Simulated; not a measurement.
# Grüneisen parameters and expansion of NbC (Niobocarbide, Fm-3m), part 2 of 4

Wanted: mode Grüneisen parameters of NbC (Niobocarbide) and a free-energy fit over volumes.

DFT PBEsol, scalar-relativistic, plane waves, PAW; PAW set soft_1.

So far. Step 2 (Probe on a coarse mesh): The start is under -4.0 GPa at this level and looks like a metal on this mesh.

## 4. Tight relaxation

The thresholds are tightened for a last relaxation ahead of the phonons, and where mesh or smearing change with them the cell follows.

The input, input.yaml:

```yaml
crystal:
  lattice:
    - [0.0, 2.2249334339, 2.2249334339]
    - [2.2249334339, 0.0, 2.2249334339]
    - [2.2249334339, 2.2249334339, 0.0]
  atoms:
    - { symbol: Nb, position: [0.0, 0.0, 0.0] }
    - { symbol: C, position: [0.5, 0.5, 0.5] }
kpoints:
  mp_grid: { grid: [16, 16, 16] }
hamiltonian:
  xc: pbesol
  pseudopotentials: { kind: paw, paw: { folder: soft_1 }, xc_functional: pbe }
scf:
  occupations: { method: methfessel_paxton, width: 0.2 }
  lower_state_search: "off"
output:
  forces: true
  stress: true
  eigenvalues: true
  write_density: true
  write_potential: true
  elf: true
  volumetric_format: npy
relax:
  adjacent_minimum: "off"
  f_tol: 0.001
  max_steps: 60
  cell: { stress_tol: 0.01 }
```

Launch:

```sh
$ dft run input.yaml --threads 8 --pin off --max-ram 16384MiB --backend cpu --events-out ev --progress --plain --runs-dir out
```

Numbers of over 12 decimals in the logs are rounded to 6 here.

What it wrote:

```text
[...]
Crystal: 2 atoms, lattice volume = 22.028 Å³
Basis set: ecut = 420 eV, 411 PW (Γ), exchange–correlation on 48×48×48 points (8 copies of the dense FFT grid, shifted against one another)
Bands: 13, of which v1, the nominal top of the filled ones, is band 9 counted from 1 (8 counted from 0)
Symmetry: 48 space group operations
[...]
k-points: 145 of 4096
[...]
SCF iter   1: F=—  HF=-4745.562999 eV  |F-HF|=—  |Δ(HF+E_count)|=         —  Δρ=1.61e-1  dr2=8.32e0  ethr=3.10e-3  ⟨swp⟩=5.0  Hψ=9039  notcnv=0
[...]
SCF iter   7: F=-4743.416642 eV  HF=-4743.416642 eV  |F-HF|=5.53e-9  |Δ(HF+E_count)|=   2.45e-8  S|Δr|=    0.00e0  Δρ=4.94e-6  dr2=6.82e-9  ethr=5.88e-10  ⟨swp⟩=11.0  Hψ=14790  notcnv=0
SCF 1 converged in 7 iterations: F = -4743.416642 eV  dr2 = 6.82e-9
[...]
relax step   1: F+E_penalty+E_count = -4743.41664190 eV  Δ(F+E_penalty+E_count) = +0.000e0 eV  max|allowed force component| = 4.536e-30 eV/Å  Δτ_max = 0.0000 Å  P = -0.015 GPa  Ω = 22.028 Å³  (7 SCF iters, dr2 threshold 1.00e-7 eV, accepted)
Crystal: 2 atoms, lattice volume = 22.027 Å³
Bands: 17, of which v1, the nominal top of the filled ones, is band 9 counted from 1 (8 counted from 0)
[...]
SCF iter   3: F=-4743.416643 eV  HF=-4743.416643 eV  |F-HF|=5.46e-12  |Δ(HF+E_count)|=   6.44e-9  S|Δr|=    0.00e0  Δρ=6.05e-7  dr2=3.97e-11  ethr=3.28e-12  ⟨swp⟩=5.0  Hψ=9974  notcnv=0
SCF 2 converged in 3 iterations: F = -4743.416643 eV  dr2 = 3.97e-11
relax step   2: F+E_penalty+E_count = -4743.41664331 eV  Δ(F+E_penalty+E_count) = -1.418e-6 eV  max|allowed force component| = 2.531e-30 eV/Å  Δτ_max = 0.0000 Å  P = +0.007 GPa  Ω = 22.027 Å³  energy of the carried Pulay correction = +1.377e-6 eV  (3 SCF iters, dr2 threshold 5.57e-10 eV, accepted)
[...]
SCF iter   4: F=-4743.416643 eV  HF=-4743.416643 eV  |F-HF|=1.82e-12  |Δ(HF+E_count)|=  5.46e-12  S|Δr|=    0.00e0  Δρ=3.77e-8  dr2=4.13e-13  ethr=1.00e-12  ⟨swp⟩=3.8  Hψ=8398  notcnv=0
SCF 3 converged in 4 iterations: F = -4743.416643 eV  dr2 = 4.13e-13
relax step   3: F+E_penalty+E_count = -4743.41664331 eV  Δ(F+E_penalty+E_count) = -1.091e-11 eV  max|allowed force component| = 1.611e-30 eV/Å  Δτ_max = 0.0000 Å  P = +0.007 GPa  Ω = 22.027 Å³  stress off target by 7.21e-3 GPa  SCF on the basis re-selected at this cell (its energy is not comparable with the rows above)  (4 SCF iters)
basis re-selected at this cell: Δ(F+E_penalty+E_count) = -1.091e-11 eV, ΔP = -0.000 GPa vs the last step (what re-selecting the basis moved, of the pressure what is left beyond the Pulay correction that the steps carried, after the strain that the cell walked since its last selection, with what the two solves' SCF thresholds leave and, on support functions, any second-order correction that the steps lacked; it is no  [...]
SCF converged after 4 iterations
Stability not checked: this state was not tested for a lower state beside it, because cold or Methfessel-Paxton smearing, or corrected tetrahedra, fill the levels in a way that the test cannot read (fill_not_monotonic; see scf.lower_state_search)
Free energy (F): -4743.416643 eV
[...]
Internal energy: -4743.416509 eV  (E = F + TS)
E sigma→0 (E₀):  -4743.416610 eV
Entropy (-TS):   -0.000135 eV (-0.067 meV/atom)
Fermi energy:    18.956880 eV
[...]
--- Stress (GPa, compression-positive) ---
        0.007209      -0.000000      -0.000000
       -0.000000       0.007209      -0.000000
       -0.000000      -0.000000       0.007209
  P = ⅓ Tr σ = 0.0072 GPa (0.072 kbar)
--- Band table (eV; the first three rows and the last of 145) ---
  k-point 0: bands = [... 5 lower, 17.6166, 17.6166, 17.6166, 18.7622, 18.7622, 18.7622, 19.3332, 19.3332, ... 4 higher]
  k-point 1: bands = [... 5 lower, 17.1550, 17.4555, 17.4555, 18.1584, 18.1584, 19.0272, 20.2985, 20.2985, ... 4 higher]
  k-point 2: bands = [... 5 lower, 16.2644, 16.6671, 16.6671, 18.2258, 18.2258, 19.4049, 21.6098, 21.6098, ... 4 higher]
  k-point 144: bands = [... 5 lower, 14.2763, 14.5435, 14.5435, 20.5402, 20.5402, 22.3040, 24.2757, 24.5431, ... 4 higher]
--- Relaxed structure (2 steps of the walk, 2 accepted, 1 SCFs on fresh bases) ---
[...]
cell:  # Å, volume = 22.0268 Å³
    - [0, 2.224882, 2.224882]
    - [2.224882, 0, 2.224882]
    - [2.224882, 2.224882, 0]
  atoms:
    - { symbol: Nb, position: [0, 0, 0] }
    - { symbol: C, position: [0.5, 0.5, 0.5] }
```

Wall time 2.8 s (8 threads of Arm Neoverse N1, shared host); peak memory 0.37 GiB; 17 s of CPU time.

Little changed from the start: no atom moved by 0.005 Å and no cell edge by 0.1 %.

This step gave:

```
pressure : 0.007209 GPa
```

Valence density in the ac plane of the conventional cell at fractional y = 0.000, with atoms of Nb and C within 0.2 Å of it. It is the smooth field of the valence electrons, not physical close to the nuclei.

Ten even steps from '0' (0.2 e/Å³) to '9' (5.0 e/Å³), each cell a mean:
```
98300122210169
74100112100036
11000000000001
00000000000000
10000134200001
22001489720012
22101799940022
22101699830012
21000367410011
00000011100000
00000000000000
42000011000013
97200122200148
99400222210179
```
Columns run along a (4.4 Å), rows up along c (4.4 Å), edges of the conventional cell, whose origin can differ from the input's. Atoms in or near the plane, at fractional coordinates: Nb at (0.00, 0.00), Nb at (0.50, 0.50), C at (0.50, 0.00), C at (0.00, 0.50).

ELF in the ac plane of the conventional cell at fractional y = 0.000, with atoms of Nb and C within 0.2 Å of it. It is the smooth field of the valence electrons, not physical close to the nuclei.

Ten even steps from '0' (0.10) to '9' (0.76), each cell a mean:
```
59727942793496
98416999983269
43114677652124
33321122211233
99731477621589
68933898962697
06934952872792
27934965972794
99832699841699
76521244311467
22112333332112
76215899973147
89626976893389
28727920693495
```
Columns run along a (4.4 Å), rows up along c (4.4 Å), edges of the conventional cell, whose origin can differ from the input's. Atoms in or near the plane, at fractional coordinates: Nb at (0.00, 0.00), Nb at (0.50, 0.50), C at (0.50, 0.00), C at (0.00, 0.50).

Electrostatic potential energy in the ac plane of the conventional cell at fractional y = 0.000, with atoms of Nb and C within 0.2 Å of it. With pseudopotentials it is smooth inside the atoms' cores, unlike the true potential.

Values in eV, 14 rows by 14 columns, each cell a mean:
```
-55 -45 -19   7  13  -5 -34 -41 -21   8  12  -5 -33 -52
-37 -26  -5  12  16  11  -5 -10   3  15  15   5 -16 -33
 -7   0  10  16  18  16  13  12  15  17  17  14   5  -5
 11  14  17  18  16  12   7   5   9  14  17  17  15  12
  5  12  17  17  10  -5 -19 -23 -13   4  14  17  15   8
-28 -10  12  14   0 -26 -45 -49 -37 -13   9  15   3 -21
-48 -28   5  11  -7 -37 -55 -56 -49 -23   5  12 -10 -41
-41 -21   8  12  -5 -33 -52 -55 -45 -19   7  13  -5 -34
-10   3  15  15   5 -16 -33 -37 -26  -5  12  16  11  -5
 12  15  17  17  14   5  -5  -7   0  10  16  18  16  13
  5   9  14  17  17  15  12  11  14  17  18  16  12   7
-23 -13   4  14  17  15   8   5  12  17  17  10  -5 -19
-49 -37 -13   9  15   3 -21 -28 -10  12  14   0 -26 -45
-56 -49 -23   5  12 -10 -41 -48 -28   5  11  -7 -37 -55
```
Columns run along a (4.4 Å; values clipped at the 3rd and 97th percentile), rows up along c (4.4 Å), edges of the conventional cell, whose origin can differ from the input's. Atoms in or near the plane, at fractional coordinates: Nb at (0.00, 0.00), Nb at (0.50, 0.50), C at (0.50, 0.00), C at (0.00, 0.50).

The residual pressure is 0.0072 GPa, small enough for phonons.

## 5. Phonons, V/V0 1

Phonons at this volume give one point of F(V, T); meshes stay fixed along the series.

input.yaml, the sections that differ from step 4:

```yaml
crystal:
  lattice:
    - [0.0, 2.2248820645, 2.2248820645]
    - [2.2248820645, 0.0, 2.2248820645]
    - [2.2248820645, 2.2248820645, 0.0]
  atoms:
    - { symbol: Nb, position: [0.0, 0.0, 0.0] }
    - { symbol: C, position: [0.5, 0.5, 0.5] }
output:
  eigenvalues: true
phonons:
  method: dfpt
  qmesh: [4, 4, 4]
  temperatures: { t_max: 1000, t_step: 50 }
  qpath:
    path:
      - [[0.0, 0.0, 0.0], [0.5, 0.0, 0.5], [0.625, 0.25, 0.625]]
      - [[0.375, 0.375, 0.75], [0.0, 0.0, 0.0], [0.5, 0.5, 0.5], [0.5, 0.25, 0.75], [0.5, 0.0, 0.5]]
    npoints: 10
# kpoints, hamiltonian, scf: as in step 4
# relax: removed
```

What it wrote:

```text
[...]
Crystal: 2 atoms, lattice volume = 22.027 Å³
Basis set: ecut = 420 eV, 411 PW (Γ), exchange–correlation on 48×48×48 points (8 copies of the dense FFT grid, shifted against one another)
Bands: 13, of which v1, the nominal top of the filled ones, is band 9 counted from 1 (8 counted from 0)
Symmetry: 48 space group operations
k-points: 145 of 4096
[...]
SCF iter   1: F=—  HF=-4745.563192 eV  |F-HF|=—  |Δ(HF+E_count)|=         —  Δρ=1.61e-1  dr2=8.31e0  ethr=3.10e-3  ⟨swp⟩=5.0  Hψ=20228  notcnv=0  defer=1
[...]
SCF iter   9: F=-4743.416643 eV  HF=-4743.416643 eV  |F-HF|=0.00e0  |Δ(HF+E_count)|=  1.82e-11  S|Δr|=    0.00e0  Δρ=2.97e-8  dr2=3.30e-14  ethr=1.00e-12  ⟨swp⟩=10.4  Hψ=12269  notcnv=0
SCF 1 converged in 9 iterations: F = -4743.416643 eV  dr2 = 3.30e-14
[...]
phonons: the bands overlap, so this run is a metal and interpolates without the dipole-dipole term. If the crystal is really an insulator or semiconductor, its LO-TO splitting is missing
NSCF: frozen V_eff on 145 k-points
[...]
DFPT response loops at q = (0, 0, 0) (fractional): preconditioner auto → Kerker (q_TF=auto, 2.613 Å⁻¹) (partly filled bands, converged f_vac=0.000); β = 1.00, the filter's whole step (`scf.mixing.beta` (0.50) is not read by the response loops under this deck's `scf.mixing.preconditioner`; to damp them name `kerker` or `kerker_dos`, under which they read `scf.mixing.beta`, and type it under 1.00, their step now; both keys bind the ground state too); Broyden in place of MSR1
[...]
SCF converged after 9 iterations
[...]
Free energy (F): -4743.416643 eV
[...]
Internal energy: -4743.416509 eV  (E = F + TS)
E sigma→0 (E₀):  -4743.416610 eV
Entropy (-TS):   -0.000135 eV (-0.067 meV/atom)
Fermi energy:    18.956880 eV
[...]
--- Band table (eV; the first three rows and the last of 145) ---
  k-point 0: bands = [... 5 lower, 17.6166, 17.6166, 17.6166, 18.7622, 18.7622, 18.7622, 19.3332, 19.3332, ... 4 higher]
  k-point 1: bands = [... 5 lower, 17.1550, 17.4555, 17.4555, 18.1584, 18.1584, 19.0272, 20.2985, 20.2985, ... 4 higher]
  k-point 2: bands = [... 5 lower, 16.2644, 16.6671, 16.6671, 18.2258, 18.2258, 19.4049, 21.6098, 21.6098, ... 4 higher]
  k-point 144: bands = [... 5 lower, 14.2763, 14.5435, 14.5435, 20.5402, 20.5402, 22.3040, 24.2757, 24.5431, ... 4 higher]
--- Phonons (Γ-DFPT): 2 representative perturbations + reference (Σ response iterations 6) ---
  ASR residual: 7.393e-6 → 0.000e0 eV/Å²; symmetrization residual: 1.582e-6 eV/Å²
  ASR residual per site (eV/Å²): 7.39e-6 1.14e-6
  Γ frequencies (cm⁻¹): 0.00 0.00 0.00 545.13 545.13 545.13
--- Phonons (arbitrary-q DFPT): 8 irreducible q on the 4×4×4 mesh ---
  q = [0.0000, 0.0000, 0.0000] (star 1, of the zone-centre solve; hermiticity 2.72e-7, symmetrization 1.85e-14): -0.00 -0.00 0.00 545.13 545.13 545.13
  q = [0.0000, 0.0000, 0.2500] (star 8, 2 solved perturbations on 2176 of 4096 k-point pairs; hermiticity 1.53e-7, symmetrization 4.14e-14): 144.19 144.19 222.34 571.78 571.78 622.20
[...]
q = [0.0000, 0.2500, 0.2500] (star 6, 4 solved perturbations in 3616 linear systems a pass and spin channel, the states on 1160 of 4096 k-point pairs; hermiticity 2.50e-7, symmetrization 3.19e-14): 156.71 156.71 204.49 546.54 546.54 630.28
[...]
sum rule: each row above includes the acoustic sum rule's correction from the zone centre's row sums; it moved no ω² by more than (0.16 cm⁻¹)²
  mesh force constants: q→R imaginary residual 2.97e-18; ASR residual 7.393e-6 → 0.000e0 eV/Å²; symmetrization residual 1.599e-14 eV/Å²
  interpolated dispersion: 62 rows × 6 modes
  density of states and harmonic sums: on the 24×24×24 q-mesh, interpolated from the force constants of a 4×4×4 supercell (no non-analytic term)
  largest difference from the sums on the solved wave vectors: F 8.07e-3 eV, S 1.21e-5 and C_V 4.02e-6 eV/K
  zero-point energy: 0.143958 eV/cell   skipped modes (ω ≤ 0): 3   left out of the sums: 3.62e-5 of the cell's modes: C_V's classical limit lies that fraction below 3 k_B per atom; for a crystal, a wire or a layer, F and S can be off by more, and a phonons.interpolated_qmesh denser along its periods is the remedy for the sampling
```

Wall time 3.7 min (8 threads); peak memory 3.2 GiB; 27 min of CPU time.

This step gave:

| Property | Result |
| --- | --- |
| Γ frequencies | 0, 0, 0, 545.1, 545.1, 545.1 cm⁻¹ (negative: imaginary) |
| lowest frequency on the path | 0 cm⁻¹ |
| zero-point energy | 0.1440 eV/cell |
| point group | m-3m |
| highest frequency | 656.1 cm⁻¹ |
| Debye temperature from the second moment | 811 K |

No LO-TO term. Phonon branches along the path, in cm⁻¹:

```
    point  branch 1  branch 2  branch 3  branch 4  branch 5  branch 6
        Γ         0         0         0       545       545       545
  halfway       157       157       204       546       546       630
        X       208       208       242       561       561       596
  halfway       205       222       241       565       572       586
        U       189       228       233       564       577       597
jump to K       189       228       233       564       577       597
  halfway       145       174       201       550       588       632
        Γ         0         0         0       545       545       545
  halfway       144       144       222       572       572       622
        L       113       113       154       596       596       656
  halfway       160       185       215       580       582       624
        W       189       227       227       555       555       606
  halfway       206       223       238       560       578       584
        X       208       208       242       561       561       596
```

The phonon branches as a text plot (rows in cm⁻¹):

```
    642 |      **            ****            *********
    615 |    **  ***       **    *         **         ******
    588 |   *       ****************      *  ***********    *****
    560 | ***** ************    ******  *****          **********
    533 |**    *            ****     ****
    506 |
    478 |
    451 |
    424 |
    396 |
    369 |
    342 |
    314 |
    287 |
    260 |
    232 |        ***********                **         **********
    205 |    ************* **** **         *  *      ****   *****
    178 |   *   *         ** **** **      *    *   *********
    150 |      *            ******  *       *** *** ***
    123 |  * **                   **     * *   *****
     96 |   *                       *     *
     68 | **                         *  **
     41 | *                          *  *
     14 |*                            **
         Γ           X  U|K            Γ         L        W     X
```

Tetrahedra on 24 24 24, mean over bins of 10 cm⁻¹. Phonon density of states against wavenumber; read off at these points:

wavenumber (cm⁻¹), phonon density of states (1/cm⁻¹/cell) and a bar:
```
        5     0.0000 
       25     0.0000 
       45     0.0002 
       55     0.0003 
       75     0.0006 
       95     0.0011 #
      115     0.0028 ##
      125     0.0058 ####
      145     0.0247 ###############
      165     0.0223 ##############
      185     0.0260 ################
      195     0.0261 ################
      205     0.0390 ########################
      215     0.0375 #######################
      235     0.0179 ###########
      255     0.0000 
      265     0.0000 
      285     0.0000 
      305     0.0000 
      325     0.0000 
      335     0.0000 
      355     0.0000 
      375     0.0000 
      395     0.0000 
      405     0.0000 
      425     0.0000 
      445     0.0000 
      465     0.0000 
      475     0.0000 
      495     0.0000 
      515     0.0000 
      535     0.0000 
      545     0.0112 #######
      555     0.0494 ##############################
      565     0.0411 #########################
      585     0.0368 ######################
      595     0.0421 ##########################
      605     0.0150 #########
      615     0.0173 ##########
      635     0.0222 ##############
      655     0.0015 #
```

Harmonic. Thermo, by row:

```
T (K)  F_vib (meV/atom)  S (J/mol-atom/K)  C_V (J/mol-atom/K)
    0             71.98                 0                   0
   50             71.92             0.538                1.96
  100             70.91             3.625                7.27
  150             68.08              7.31               11.01
  200             63.35             10.91               14.09
  250              56.8             14.33               16.52
  300             48.54             17.51               18.35
  350              38.7             20.45                19.7
  400             27.39             23.15               20.71
  450             14.74             25.63               21.47
  500              0.86             27.93               22.05
  550            -14.17             30.05                22.5
  600            -30.26             32.02               22.86
  650            -47.33             33.86               23.14
  700            -65.33             35.59               23.37
  750             -84.2             37.21               23.57
  800            -103.9             38.73               23.72
  850            -124.3             40.17               23.86
  900            -145.5             41.54               23.97
  950            -167.4             42.84               24.07
 1000            -189.9             44.08               24.15
```

The modes has structure finer than the step of the table below, so its rows give means over 20 cm⁻¹, whole bins alone (the curve runs from -10 to 686 cm⁻¹). Peaks (cm⁻¹: height): C 558.7: 0.0439, 589.4: 0.0405, 628.7: 0.0232; Nb 208.7: 0.0377.

Phonopy on the run's constants, 21x21x21 mesh, Gaussian sigma 5.0 cm⁻¹. Table of modes by wavenumber; means over each step; values in 1/cm⁻¹/cell:

```
wavenumber (cm⁻¹)        C       Nb
                0        0   1.3e-5
               20   1.6e-6   1.3e-5
               40   1.9e-5   1.4e-4
               60   4.6e-5   3.8e-4
               80   7.0e-5   6.1e-4
              100   1.3e-4  0.00131
              120   2.2e-4  0.00443
              140   4.0e-4   0.0166
              160   4.2e-4   0.0226
              180   3.7e-4   0.0241
              200   5.6e-4   0.0316
              220   6.2e-4   0.0341
              240   1.5e-4   0.0111
              260   6.2e-7   1.1e-4
              280        0        0
              300        0        0
              320        0        0
              340        0        0
              360        0        0
              380        0        0
              400        0        0
              420        0        0
              440        0        0
              460        0        0
              480        0        0
              500        0        0
              520   6.8e-6   4.7e-7
              540  0.00863   5.4e-4
              560   0.0397  0.00161
              580   0.0361   5.6e-4
              600   0.0281   1.8e-4
              620   0.0192   8.6e-5
              640   0.0140   3.1e-5
              660  0.00126   1.4e-6
```

No LO-TO term. Modes at Γ, with each element's share of the kinetic energy:

```
mode  frequency (cm⁻¹)  symmetry  Nb %  C %
   1               0.0       T1u    89   11
   2               0.0       T1u    89   11
   3               0.0       T1u    89   11
   4             545.1       T1u    11   89
   5             545.1       T1u    11   89
   6             545.1       T1u    11   89
```

Displacements in mode 6 (545.1 cm⁻¹), the largest set to 1:
```
Nb1  0.00  0.02 -0.13
C2   0.00 -0.18  1.00
```

No mode is imaginary beyond numerical noise at the solved wavevectors.

(Part 2 of 4 ends here.)

[Logs are printed without paths, hosts, clocks, repeated set-up lines and the standing remarks that a program may print on its own settings, such as how far it seeks lower states.]

[Hosts, paths, dates, database ids (printed as entryN), source tags and the programs' standing remarks are cut or masked in the printed files.]

[A step with changed settings may run another functional than the one named; its input shows which.]

[Of the runs on displaced cells, only some may be shown.]
